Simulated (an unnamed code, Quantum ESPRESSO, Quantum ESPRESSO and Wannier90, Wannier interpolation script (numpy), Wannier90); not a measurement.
## HRh: intrinsic spin Hall effect

Wanted: a Wannier model of HRh with spin–orbit coupling and its spin Hall conductivity.

Main program and level: Quantum ESPRESSO and Wannier90; PBE, plane waves, spinors with spin–orbit coupling; Wannier interpolation.

### Step 1. Starting point

The structure is cubic, space group Fm-3m (No. 225). The conventional cell has a = 4.025 Å, b = 4.025 Å, c = 4.025 Å, α = 90.00°, β = 90.00°, γ = 90.00°. Nearest to H lie 6 Rh at 2.01 Å. Nearest to Rh lie 6 H at 2.01 Å. Farther neighbours are not listed.

The cell is taken from the Materials Project. The cell comes from a database of computed structures and need not be a phase that has been made.

### Step 2. SCF on spinors

Without spin–orbit coupling the anomalous Hall conductivity of a collinear magnet vanishes, so the run uses two-component states. It also sets the energy scale for the windows of the Wannier step. With the coupling on, the direction of the moments lowers the symmetry and decides which components may be finite.

Starting order: parallel moments, majority spin along (0.00, 0.00, 1.00).

The input, scf.in:

```
&control
  calculation = 'scf', prefix = 'w', outdir = './tmp', pseudo_dir = './pseudo'
/
&system
  ibrav = 0, nat = 2, ntyp = 2
  ecutwfc = 90
  occupations = 'smearing', smearing = 'fd', degauss = 0.003675
  nbnd = 31
  noncolin = .true., lspinorb = .true.
  starting_magnetization(2) = 0.088, angle1(2) = 0.0000, angle2(2) = 0.0000
/
&electrons
  conv_thr = 1e-09, mixing_beta = 0.4, mixing_mode = 'plain', electron_maxstep = 100
/
CELL_PARAMETERS angstrom
 0.00000000 2.01247888 2.01247888
 2.01247888 0.00000000 2.01247888
 2.01247888 2.01247888 0.00000000
ATOMIC_SPECIES
 H 1.0 H.upf
 Rh 1.0 Rh.upf
ATOMIC_POSITIONS crystal
 H 0.50000000 0.50000000 0.50000000
 Rh 0.00000000 0.00000000 0.00000000
K_POINTS automatic
 12 12 12 0 0 0
```

Launch:

```bash
OMP_NUM_THREADS=1 mpirun -n 2 pw.x -nk 2 -in scf.in > scf.out
```

The log of the run:

```text
[excerpt: banner, timings and solver notes left out]
Program PWSCF v.7.5 starts
     bravais-lattice index     =            0
     lattice parameter (alat)  =       5.3783  a.u.
     unit-cell volume          =     110.0071 (a.u.)^3
     number of atoms/cell      =            2
     number of atomic types    =            2
     number of electrons       =        18.00
     number of Kohn-Sham states=           31
     kinetic-energy cutoff     =      90.0000  Ry
     charge density cutoff     =     360.0000  Ry
     scf convergence threshold =      1.0E-09
     mixing beta               =       0.4000
     number of iterations used =            8  plain     mixing
     Exchange-correlation= PBE
                           (   1   4   3   4   0   0   0)
     Noncollinear calculation with spin-orbit
     celldm(1)=   5.378302  celldm(2)=   0.000000  celldm(3)=   0.000000
     celldm(4)=   0.000000  celldm(5)=   0.000000  celldm(6)=   0.000000
     crystal axes: (cart. coord. in units of alat)
               a(1) = (   0.000000   0.707107   0.707107 )
               a(2) = (   0.707107   0.000000   0.707107 )
               a(3) = (   0.707107   0.707107   0.000000 )
     reciprocal axes: (cart. coord. in units 2 pi/alat)
               b(1) = ( -0.707107  0.707107  0.707107 )
               b(2) = (  0.707107 -0.707107  0.707107 )
               b(3) = (  0.707107  0.707107 -0.707107 )
     PseudoPot. # 1 for H  read from file:
     ./pseudo/H.upf
     Pseudo is Norm-conserving, Zval =  1.0
     Generated using ONCVPSP code by D. R. Hamann
     PseudoPot. # 2 for Rh read from file:
     ./pseudo/Rh.upf
     Pseudo is Norm-conserving + core correction, Zval = 17.0
     Generated using ONCVPSP code by D. R. Hamann
     atomic species   valence    mass     pseudopotential
     H                 1.00     1.00000     H ( 1.00)
     Rh               17.00     1.00000     Rh( 1.00)
     16 Sym. Ops., with inversion, found
   Cartesian axes
     site n.     atom                  positions (alat units)
         1        H      tau(   1) = (   0.7071068   0.7071068   0.7071068  )
         2        Rh     tau(   2) = (   0.0000000   0.0000000   0.0000000  )
     number of k points=   163  Fermi-Dirac smearing, width (Ry)=  0.0037
     Number of k-points >= 100: set verbosity='high' to print them.
     Dense  grid:    12627 G-vectors     FFT dimensions: (  36,  36,  36)
     Estimated max dynamical RAM per process >     165.49 MB
[... cut ...]
     estimated scf accuracy    <          3.6E-09 Ry
     total magnetization       =     0.00    -0.00    -0.02 Bohr mag/cell
     absolute magnetization    =     0.02 Bohr mag/cell
     iteration # 15     ecut=    90.00 Ry     beta= 0.40
 ==============================================================================
     atom number    1 relative position :    0.7071   0.7071   0.7071
     charge :     1.309975  (integrated on a sphere of radius 0.292)
     magnetization :         -0.000000   -0.000000    0.000123
     magnetization/charge:   -0.000000   -0.000000    0.000094
     polar coord.: r, theta, phi [deg] :     0.000123    0.000000  360.000000
 ==============================================================================
 ==============================================================================
     atom number    2 relative position :    0.0000   0.0000   0.0000
     charge :    12.794110  (integrated on a sphere of radius 0.292)
     magnetization :         -0.000000   -0.000000   -0.007437
     magnetization/charge:   -0.000000   -0.000000   -0.000581
     polar coord.: r, theta, phi [deg] :     0.007437  180.000000  360.000000
 ==============================================================================
     End of self-consistent calculation
     Number of k-points >= 100: set verbosity='high' to print the bands.
     the Fermi energy is    19.9800 ev
!    total energy              =    -235.72294769 Ry
     estimated scf accuracy    <          2.2E-10 Ry
     smearing contrib. (-TS)   =      -0.00133311 Ry
     internal energy E=F+TS    =    -235.72161458 Ry
     The total energy is F=E-TS. E is the sum of the following terms:
     one-electron contribution =     -58.99711287 Ry
     hartree contribution      =      41.57304384 Ry
     xc contribution           =     -38.61719688 Ry
     ewald contribution        =    -179.68034866 Ry
     total magnetization       =     0.00    -0.00    -0.01 Bohr mag/cell
     absolute magnetization    =     0.01 Bohr mag/cell
     convergence has been achieved in  15 iterations
     XML data file, charge density, pseudopotentials, collected wavefunctions
     Called by init_run:
     Called by electrons:
     Called by c_bands:
     Called by *egterg:
     Called by h_psi:
                                        0.00s GPU  (    5316 calls)
     General routines
     Parallel routines
=------------------------------------------------------------------------------=
   JOB DONE.
=------------------------------------------------------------------------------=
=------------------------------------------------------------------------------=
   JOB DONE.
=------------------------------------------------------------------------------=
```

Elapsed: 4.1 min, on 2 MPI ranks of Arm Neoverse V2, shared host; 8.2 min of CPU time.

Read from the output:

```
Fermi energy           : 19.98 eV
magnetization          : 0, 0, -0.01 μB
absolute magnetization : 0.01 μB
```

Spin moment in the sphere by atom:

```csv
atom,x (μB),y (μB),z (μB),size
H1,0.0000,0.0000,0.0001,0.0001
Rh2,0.0000,0.0000,-0.0074,0.0074
```

The moments are lost.

### Step 3. Reference path

A path that lies mostly off the mesh serves as the test of the interpolation.

The input, bands.in:

```
&control
  calculation = 'bands', prefix = 'w', outdir = './tmp', pseudo_dir = './pseudo', verbosity = 'low'
/
&system
  ibrav = 0, nat = 2, ntyp = 2
  ecutwfc = 90
  occupations = 'smearing', smearing = 'fd', degauss = 0.003675
  nbnd = 31
  noncolin = .true., lspinorb = .true.
  starting_magnetization(2) = 0.088, angle1(2) = 0.0000, angle2(2) = 0.0000
/
&electrons
  conv_thr = 1e-09, mixing_beta = 0.4, mixing_mode = 'plain', electron_maxstep = 100, diago_full_acc = .true.
/
CELL_PARAMETERS angstrom
 0.00000000 2.01247888 2.01247888
 2.01247888 0.00000000 2.01247888
 2.01247888 2.01247888 0.00000000
ATOMIC_SPECIES
 H 1.0 H.upf
 Rh 1.0 Rh.upf
ATOMIC_POSITIONS crystal
 H 0.50000000 0.50000000 0.50000000
 Rh 0.00000000 0.00000000 0.00000000
K_POINTS crystal_b
6
 0.00000000 0.00000000 0.00000000 10
 0.50000000 0.00000000 0.50000000 10
 0.62500000 0.25000000 0.62500000 10
 0.37500000 0.37500000 0.75000000 10
 0.00000000 0.00000000 0.00000000 10
 0.50000000 0.50000000 0.50000000 10
```

Launch:

```bash
OMP_NUM_THREADS=1 mpirun -n 2 pw.x -nk 2 -in bands.in > bands.out
```

The log of the run:

```text
[excerpt: banner, timings and solver notes left out]
[banner, memory and clock lines left out]
     bravais-lattice index     =            0
     lattice parameter (alat)  =       5.3783  a.u.
     unit-cell volume          =     110.0071 (a.u.)^3
     number of atoms/cell      =            2
     number of atomic types    =            2
     number of electrons       =        18.00
     number of Kohn-Sham states=           31
     kinetic-energy cutoff     =      90.0000  Ry
     charge density cutoff     =     360.0000  Ry
     Exchange-correlation= PBE
[...]
19.8429  19.8472  19.9896  19.9939  25.9373  25.9419  30.0192  30.0196
    38.3551  38.3561  38.7413  38.7422  42.5442  42.5448  42.6999
          k = 0.3536 0.3536 0.3536 (  1568 PWs)   bands (ev):
   -58.4903 -58.4830 -29.1210 -29.1185 -25.3521 -25.3482 -25.0838 -25.0795
    14.1969  14.2011  14.4879  14.4882  16.6525  16.6557  16.9061  16.9092
    19.9136  19.9179  20.0593  20.0635  25.9414  25.9465  29.7107  29.7108
    38.1917  38.1926  38.5802  38.5810  42.6585  42.6591  42.8269
     XML data file, pseudopotentials, collected wavefunctions
                                        0.00s GPU  (    1268 calls)
                                        0.00s GPU  (    1268 calls)
```

Elapsed: 35 s, on 2 MPI ranks; 70 s of CPU time.

### Step 4. Non-self-consistent run

This interface needs every point of a uniform mesh, without symmetry, and many empty states for the outer window.

The input, nscf.in:

```
&control
  calculation = 'nscf', prefix = 'w', outdir = './tmp', pseudo_dir = './pseudo', verbosity = 'low'
/
&system
  ibrav = 0, nat = 2, ntyp = 2
  ecutwfc = 90
  occupations = 'smearing', smearing = 'fd', degauss = 0.003675
  nbnd = 50
  noncolin = .true., lspinorb = .true.
  starting_magnetization(2) = 0.088, angle1(2) = 0.0000, angle2(2) = 0.0000
  nosym = .true., noinv = .true.
/
&electrons
  conv_thr = 1e-09, mixing_beta = 0.4, mixing_mode = 'plain', electron_maxstep = 100, diago_full_acc = .true.
/
CELL_PARAMETERS angstrom
 0.00000000 2.01247888 2.01247888
 2.01247888 0.00000000 2.01247888
 2.01247888 2.01247888 0.00000000
ATOMIC_SPECIES
 H 1.0 H.upf
 Rh 1.0 Rh.upf
ATOMIC_POSITIONS crystal
 H 0.50000000 0.50000000 0.50000000
 Rh 0.00000000 0.00000000 0.00000000
K_POINTS crystal
216
 0.0000000000 0.0000000000 0.0000000000 0.00462963
 0.0000000000 0.0000000000 0.1666666667 0.00462963
 0.0000000000 0.0000000000 0.3333333333 0.00462963
 ... (the rest of the uniform mesh)
```

Launch:

```bash
OMP_NUM_THREADS=1 mpirun -n 2 pw.x -nk 2 -in nscf.in > nscf.out
```

The log of the run:

```text
[excerpt: banner, timings and solver notes left out]
[banner, memory and clock lines left out]
     bravais-lattice index     =            0
     lattice parameter (alat)  =       5.3783  a.u.
     unit-cell volume          =     110.0071 (a.u.)^3
     number of atoms/cell      =            2
     number of atomic types    =            2
     number of electrons       =        18.00
     number of Kohn-Sham states=           50
     kinetic-energy cutoff     =      90.0000  Ry
     charge density cutoff     =     360.0000  Ry
[...]
new r_m :   0.2917 (alat units)  1.5688 (a.u.) for type    2
     The potential is recalculated from file :
     ./tmp/w.save/charge-density
     Starting wfcs are   22 randomized atomic wfcs +   28 random wfcs
     Band Structure Calculation
     End of band structure calculation
     Number of k-points >= 100: set verbosity='high' to print the bands.
     the Fermi energy is    19.9910 ev
     (compare with:    19.9800 eV, computed in scf)
     XML data file, pseudopotentials, collected wavefunctions
                                        0.00s GPU  (    3626 calls)
                                        0.00s GPU  (    3626 calls)
```

Run time: 3.8 min. Hardware: 2 MPI ranks.

### Step 5. The interface to Wannier90

Overlaps between neighbouring points give spreads and the position operator; the spin matrices serve the spin current.

The input, pw2wan.in:

```
&inputpp
  outdir = './tmp', prefix = 'w', seedname = 'w'
  write_mmn = .true., write_amn = .true., write_spn = .true., spn_formatted = .true.
/
```

Launch:

```bash
OMP_NUM_THREADS=1 mpirun -n 2 pw2wannier90.x -in pw2wan.in > pw2wannier90.out
```

The log of the run:

```text
[excerpt: banner, timings and solver notes left out]
[banner, memory and clock lines left out]
     Reading nscf_save data
     ./tmp/w.save/
     IMPORTANT: XC functional enforced from input :
     Exchange-correlation= PBE
                           (   1   4   3   4   0   0   0)
     Any further DFT definition will be discarded
     Please, verify this is what you really want
     Reading collected, re-writing distributed wavefunctions
      Spin CASE ( non-collinear )
  Wannier mode is: standalone
  -----------------
  *** Reading nnkp
  -----------------
[...]
0.000000    0.000000    0.000000  0  1  1    1.000000
[... cut ...]
  *** Compute  A projections
  Number of local k points =      216
  AMN calculated
  ---------------
  *** Compute  M
  ---------------
  Number of local k points =      216
  MMN calculated
  ------------------
  *** Compute  Spin
  ------------------
  Number of local k points =      216
  SPIN calculated
  *** Orbital terms are not computed
  *** SHC terms are not computed
  ----------------
  *** Write bands
  ----------------
  *** Plot info is not printed
  *** Parity info is not printed
  ------------
  *** Stop pp
  ------------
     Internal routines:
     Internal routines:
```

Wall time 51 s (2 MPI ranks); 1.7 min of CPU time.

### Step 6. Wannier90

The subspace is chosen for smoothness across the zone with the frozen states kept; with no localisation steps the functions are the projections of the trial orbitals on that subspace.

The input, w.win:

```
num_wann = 20
num_bands = 42
exclude_bands = 1-8
dis_win_max = 62.85
dis_froz_max = 22.98
dis_num_iter = 100
dis_conv_tol = 1e-7
dis_mix_ratio = 0.8
num_iter = 0
conv_tol = 1e-6
conv_window = 4
num_print_cycles = 50
guiding_centres = true
spinors = true
spn_formatted = true
write_u_matrices = true
begin projections
f=0.500000,0.500000,0.500000:s
f=0.000000,0.000000,0.000000:s;p;d
end projections
begin unit_cell_cart
ang
 0.00000000 2.01247888 2.01247888
 2.01247888 0.00000000 2.01247888
 2.01247888 2.01247888 0.00000000
end unit_cell_cart
begin atoms_frac
H 0.50000000 0.50000000 0.50000000
Rh 0.00000000 0.00000000 0.00000000
end atoms_frac
mp_grid = 6 6 6
begin kpoints
 0.0000000000 0.0000000000 0.0000000000
 0.0000000000 0.0000000000 0.1666666667
 0.0000000000 0.0000000000 0.3333333333
 ... (the rest of the uniform mesh)
end kpoints
```

Launch:

```bash
OMP_NUM_THREADS=1 mpirun -n 2 wannier90.x w > wannier90.out
```

The log of the run:

```text
[excerpt: banners, tables of k-points and intermediate centres left out]
                                    SYSTEM
                                    ------
                              Lattice Vectors (Ang)
                    a_1     0.000000   2.012479   2.012479
                    a_2     2.012479   0.000000   2.012479
                    a_3     2.012479   2.012479   0.000000
                   Unit Cell Volume:      16.30137  (Ang^3)
                        Reciprocal-Space Vectors (Ang^-1)
                    b_1    -1.561056   1.561056   1.561056
                    b_2     1.561056  -1.561056   1.561056
                    b_3     1.561056   1.561056  -1.561056
 *----------------------------------------------------------------------------*
 |   Site       Fractional Coordinate          Cartesian Coordinate (Ang)     |
 +----------------------------------------------------------------------------+
 | h    1   0.50000   0.50000   0.50000   |    2.01248   2.01248   2.01248    |
 | rh   1   0.00000   0.00000   0.00000   |    0.00000   0.00000   0.00000    |
 *----------------------------------------------------------------------------*
                                ------------
                                K-POINT GRID
                                ------------
             Grid size =  6 x  6 x  6      Total points =  216
 *---------------------------------- MAIN ------------------------------------*
 |  Number of Wannier Functions               :                20             |
 |  Number of Objective Wannier Functions     :                20             |
 |  Number of input Bloch states              :                42             |
[... cut ...]
[... further iterations ...]
             <<<      Delta < 1.000E-07  over  3 iterations     >>>
             <<< Disentanglement convergence criteria satisfied >>>
        Final Omega_I    14.00724836 (Ang^2)
 +----------------------------------------------------------------------------+
 Writing checkpoint file w.chk... done
 *------------------------------- WANNIERISE ---------------------------------*
[... further iterations ...]
 | Iter  Delta Spread     RMS Gradient      Spread (Ang^2)            |<-- CONV
 +--------------------------------------------------------------------+<-- CONV
 Initial State
      0     0.240E+02     0.0000000000       24.0293501778             <-- CONV
 Final State
  WF centre and spread    1  (  2.012479,  2.012479,  2.012479 )     0.49636474
  WF centre and spread    2  (  2.012479,  2.012479,  2.012479 )     0.49637009
  WF centre and spread    3  (  0.000000,  0.000000,  0.000000 )     1.85582264
  WF centre and spread    4  ( -0.000000,  0.000000,  0.000000 )     1.85551901
  WF centre and spread    5  (  0.000000, -0.000000, -0.000000 )     1.95609402
  WF centre and spread    6  (  0.000000,  0.000000,  0.000000 )     1.95576772
  WF centre and spread    7  ( -0.000000,  0.000000,  0.000000 )     1.95606597
  WF centre and spread    8  ( -0.000000, -0.000000, -0.000000 )     1.95579709
  WF centre and spread    9  ( -0.000000,  0.000000, -0.000000 )     1.95606597
  WF centre and spread   10  (  0.000000, -0.000000,  0.000000 )     1.95579709
  WF centre and spread   11  ( -0.000000,  0.000000, -0.000000 )     0.74634041
  WF centre and spread   12  (  0.000000,  0.000000, -0.000000 )     0.74623744
  WF centre and spread   13  ( -0.000000, -0.000000,  0.000000 )     0.76749533
  WF centre and spread   14  ( -0.000000,  0.000000,  0.000000 )     0.76734806
  WF centre and spread   15  (  0.000000, -0.000000, -0.000000 )     0.76749533
  WF centre and spread   16  ( -0.000000,  0.000000,  0.000000 )     0.76734806
  WF centre and spread   17  ( -0.000000,  0.000000, -0.000000 )     0.74634069
  WF centre and spread   18  (  0.000000,  0.000000, -0.000000 )     0.74623718
  WF centre and spread   19  (  0.000000,  0.000000, -0.000000 )     0.76749268
  WF centre and spread   20  (  0.000000, -0.000000,  0.000000 )     0.76735066
  Sum of centres and spreads (  4.024958,  4.024958,  4.024958 )    24.02935019
         Spreads (Ang^2)       Omega I      =    14.007248364
        ================       Omega D      =     0.000038098
                               Omega OD     =    10.022063716
    Final Spread (Ang^2)       Omega Total  =    24.029350178
 Writing checkpoint file w.chk... done
 *---------------------------------------------------------------------------*
 |                               PLOTTING                                    |
 *---------------------------------------------------------------------------*
 All done: wannier90 exiting
```

Read from the output:

```
gauge-invariant spread : 14.01 Å²
diagonal spread        : 3.81e-5 Å²
off-diagonal spread    : 10.02 Å²
total spread           : 24.03 Å²
```

(Continued in part 2 of 2.)

[Logs and program files are shortened in this print: banners, set-up blocks, solver, clock and traceback lines can be left out without a mark of their own.]

[Logs are printed without paths, hosts, clocks, repeated set-up lines and the standing remarks that a program may print on its own settings, such as how far it seeks lower states.]

[Hosts, paths, dates, database ids (printed as entryN), source tags and the programs' standing remarks are cut or masked in the printed files.]

[Where a cell is said to come from a database of computed structures, the database is the Materials Project.]

[Lattice constants of own cells that a recipe calls measured were typed without a cited source.]
